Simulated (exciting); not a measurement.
# Electron–core-hole interaction in the Hf L₃ spectrum of HfO2

Aim: the Hf L₃ absorption edge of HfO2 with the electron–hole interaction treated explicitly, and what each term of the kernel does.

Main program and level: exciting sodium; X-ray absorption, core-level Bethe-Salpeter equation, exchange and statically screened direct term, Tamm-Dancoff, all-electron LAPW+lo LDA.

## (1) The starting structure

The structure is tetragonal, space group P4_2/nmc (No. 137). Conventional cell: a = 3.558 Å, b = 3.558 Å, c = 5.172 Å, α = 90.00°, β = 90.00°, γ = 90.00°. Hf has 8 O at 2.05 to 2.37 Å nearest. Nearest to O lie 4 Hf at 2.05 to 2.37 Å. Farther neighbours and most contacts between anions are not listed.

Structure file:

```xyz
6
Lattice="3.5580 0.0000 0.0000 0.0000 3.5580 0.0000 0.0000 0.0000 5.1719" Properties=species:S:1:pos:R:3 pbc="T T T"
Hf    0.0000    0.0000    0.0000
Hf    1.7790    1.7790    2.5859
O     0.0000    1.7790    1.0199
O     1.7790    0.0000    1.5660
O     1.7790    0.0000    4.1519
O     0.0000    1.7790    3.6059
```

Differences between curves are given as r.m.s. difference over r.m.s. height.

## (2) Ground state

The species files are the program's own, with muffin-tin radii set in the input.

File input.xml:

```
<input>
  <title>HfO2</title>
  <structure speciespath="." autormt="false" epslat="1.0e-5">
    <crystal>
      <basevect>6.7236820786 0.0000000000 0.0000000000</basevect>
      <basevect>0.0000000000 6.7236820786 0.0000000000</basevect>
      <basevect>0.0000000000 0.0000000000 9.7734012397</basevect>
    </crystal>
    <species speciesfile="Hf.xml" rmt="2.179">
      <atom coord="0.0000000000 0.0000000000 0.0000000000"/>
      <atom coord="0.5000000000 0.5000000000 0.5000000000"/>
    </species>
    <species speciesfile="O.xml" rmt="1.580">
      <atom coord="0.0000000000 0.5000000000 0.1972078800"/>
      <atom coord="0.5000000000 0.0000000000 0.3027921200"/>
      <atom coord="0.5000000000 0.0000000000 0.8027921200"/>
      <atom coord="0.0000000000 0.5000000000 0.6972078800"/>
    </species>
  </structure>
  <groundstate do="fromscratch" xctype="LDA_PW" ngridk="5 5 3" rgkmax="7" gmaxvr="14" nempty="8" swidth="0.001" maxscl="100" epsengy="1e-5"/>
</input>
```

The run is started by

```console
OMP_NUM_THREADS=1 mpirun -n 2 exciting
```

Output:

```text
EXCITING SODIUM started
********************************************************************************
* Ground-state run starting from atomic densities                              *
********************************************************************************
+ Starting initialization                                                      +
 Lattice vectors (cartesian) :
      6.7236820786      0.0000000000      0.0000000000
      0.0000000000      6.7236820786      0.0000000000
      0.0000000000      0.0000000000      9.7734012397
 Reciprocal lattice vectors (cartesian) :
      0.9344857823      0.0000000000      0.0000000000
      0.0000000000      0.9344857823      0.0000000000
      0.0000000000      0.0000000000      0.6428862535
 Unit cell volume                           :     441.8349526878
 Brillouin zone volume                      :       0.5614092139
 Species :    1 (Hf)
     parameters loaded from                 :    Hf.xml
     name                                   :    hafnium
     nuclear charge                         :     -72.00000000
     electronic charge                      :      72.00000000
     atomic mass                            :  325367.36570000
     muffin-tin radius                      :       2.17900000
     # of radial points in muffin-tin       :     600
     atomic positions (lattice) :
       1 :   0.00000000  0.00000000  0.00000000
       2 :   0.50000000  0.50000000  0.50000000
 Species :    2 (O)
     parameters loaded from                 :    O.xml
     name                                   :    oxygen
     nuclear charge                         :      -8.00000000
     electronic charge                      :       8.00000000
     atomic mass                            :   29165.12203000
     muffin-tin radius                      :       1.58000000
     # of radial points in muffin-tin       :     250
     atomic positions (lattice) :
       1 :   0.00000000  0.50000000  0.19720788
       2 :   0.50000000  0.00000000  0.30279212
       3 :   0.50000000  0.00000000  0.80279212
       4 :   0.00000000  0.50000000  0.69720788
 Total number of atoms per unit cell        :       6
 Spin treatment                             :    spin-unpolarised
 Number of Bravais lattice symmetries       :      16
 Number of crystal symmetries               :      16
 k-point grid                               :       5    5    3
 Total number of k-points                   :      12
 k-point set is reduced with crystal symmetries
 R^MT_min * |G+k|_max (rgkmax)              :       7.00000000
 Species with R^MT_min                      :       2 (O)
 Maximum |G+k| for APW functions            :       4.43037975
 Maximum |G| for potential and density      :      14.00000000
 G-vector grid sizes                        :      30    30    45
 Total number of G-vectors                  :   20419
 Maximum angular momentum used for
     APW functions                          :       8
     computing H and O matrix elements      :       8
     potential and density                  :       8
     inner part of muffin-tin               :       2
 Total nuclear charge                       :    -176.00000000
 Total electronic charge                    :     176.00000000
 Total core charge                          :     100.00000000
 Total valence charge                       :      76.00000000
 Number of empty states                     :       8
 Total number of valence states             :      47
 Maximum Hamiltonian size                   :     743
 Maximum number of plane-waves              :     673
 Total number of local-orbitals             :      70
 Exchange-correlation type                  :       3
     Perdew-Wang, Phys. Rev. B 45, 13244 (1992)
 Smearing scheme                            :    Gaussian
 Smearing width                             :       0.00100000
 Using multisecant Broyden potential mixing
+ Ending initialization                                                        +
********************************************************************************
* Groundstate module started                                                   *
********************************************************************************
 Output level for this task is set to normal
+ Self-consistent loop started                                                 +
 Density and potential initialised from atomic data
+ SCF iteration number :    1                                                  +
 Total energy                               :    -30444.68270181
 _______________________________________________________________
 Fermi energy                               :         0.31450588
 Kinetic energy                             :     34075.28090048
 Coulomb energy                             :    -63885.13089834
 Exchange energy                            :      -617.68380717
 Correlation energy                         :       -17.14889678
 DOS at Fermi energy (states/Ha/cell)       :         0.00000000
 Electron charges :
     core                                   :       100.00000000
     core leakage                           :         0.00008372
     valence                                :        76.00000000
     interstitial                           :         8.47704523
     charge in muffin-tin spheres :
                  atom     1    Hf          :        68.31042909
                  atom     2    Hf          :        68.31042909
                  atom     3     O          :         7.72552414
                  atom     4     O          :         7.72552414
                  atom     5     O          :         7.72552414
                  atom     6     O          :         7.72552414
     total charge in muffin-tins            :       167.52295477
     total charge                           :       176.00000000
 Estimated fundamental gap                  :         0.28172069
        valence-band maximum at    7      0.0000  0.0000  0.3333
     conduction-band minimum at    1      0.0000  0.0000  0.0000
[... further iterations ...]
| Convergence targets achieved. Performing final SCF iteration                 +
 Total energy                               :    -30477.37666412
 _______________________________________________________________
 Fermi energy                               :         0.37090089
 Kinetic energy                             :     34046.73168994
 Coulomb energy                             :    -63889.92027849
 Exchange energy                            :      -617.07339298
 Correlation energy                         :       -17.11468259
 DOS at Fermi energy (states/Ha/cell)       :         0.00000000
 Electron charges :
     core                                   :       100.00000000
     core leakage                           :         0.00008093
     valence                                :        76.00000000
     interstitial                           :         9.72255108
     charge in muffin-tin spheres :
                  atom     1    Hf          :        68.78310752
                  atom     2    Hf          :        68.78310752
                  atom     3     O          :         7.17780847
                  atom     4     O          :         7.17780847
                  atom     5     O          :         7.17780847
                  atom     6     O          :         7.17780847
     total charge in muffin-tins            :       166.27744892
     total charge                           :       176.00000000
 Estimated fundamental gap                  :         0.16784729
        valence-band maximum at    4      0.2000  0.2000  0.0000
     conduction-band minimum at    1      0.0000  0.0000  0.0000
+ Self-consistent loop stopped                                                 +
 STATE.OUT is written
********************************************************************************
* Groundstate module stopped                                                   *
********************************************************************************
 Total time spent (seconds)                 :        86.57
| EXCITING SODIUM stopped                                                      =
```

It took 88 s on 2 MPI ranks of Arm Neoverse V2, shared host.

The mesh shows a gap of 4.57 eV. Core levels (Dirac, from the valence top):

| atom | level | energy (eV) |
| --- | --- | --- |
| Hf | 3s1/2 | -2529.7 |
| Hf | 3p1/2 | -2308.9 |
| Hf | 3p3/2 | -2053.8 |
| Hf | 3d3/2 | -1678.9 |
| Hf | 3d5/2 | -1623.2 |
| Hf | 4s1/2 | -503.4 |
| Hf | 4p1/2 | -412.9 |
| Hf | 4p3/2 | -354.3 |
| Hf | 4d3/2 | -205.5 |
| Hf | 4d5/2 | -194.8 |
| O | 1s1/2 | -499.7 |

## (3) A richer basis for the empty states

Each species file gets more local orbitals, built from u and its energy derivative at 0.15 Ha and u at 0.9 Ha.

input.xml is that of step 2.

File SPECIES.xml, added lines:

```
<lo l="L">  <!-- L = 0, 1, 2, and 3 from Cs on -->
  <wf matchingOrder="0" trialEnergy="0.1500" searchE="false"/>
  <wf matchingOrder="1" trialEnergy="0.1500" searchE="false"/>
  <wf matchingOrder="0" trialEnergy="0.9000" searchE="false"/>
</lo>
```

The run is started by

```console
OMP_NUM_THREADS=1 mpirun -n 2 exciting
```

Output:

```text
EXCITING SODIUM started
********************************************************************************
* Ground-state run starting from atomic densities                              *
********************************************************************************
+ Starting initialization                                                      +
[... lattice and species ...]
 Spin treatment                             :    spin-unpolarised
 Number of Bravais lattice symmetries       :      16
[...]
valence-band maximum at    4      0.2000  0.2000  0.0000
     conduction-band minimum at    1      0.0000  0.0000  0.0000
+ Self-consistent loop stopped                                                 +
 STATE.OUT is written
********************************************************************************
* Groundstate module stopped                                                   *
********************************************************************************
 Total time spent (seconds)                 :       109.85
| EXCITING SODIUM stopped                                                      =
[key lines of the parts left out:]
Total energy                               :    -30477.37837204
Fermi energy                               :         0.37129627
```

Wall time 1.9 min (2 MPI ranks).

Against the first ground state the total energy moves by -8 meV an atom and the gap by 0.00 eV.

(Part 1 of 2 ends here.)

[Banner, clock and machine lines of the logs are left out without a mark of their own.]

[Logs are printed without paths, hosts, clocks, repeated set-up lines and the standing remarks that a program may print on its own settings, such as how far it seeks lower states.]

[Hosts, paths, dates, database ids (printed as entryN), source tags and the programs' standing remarks are cut or masked in the printed files.]
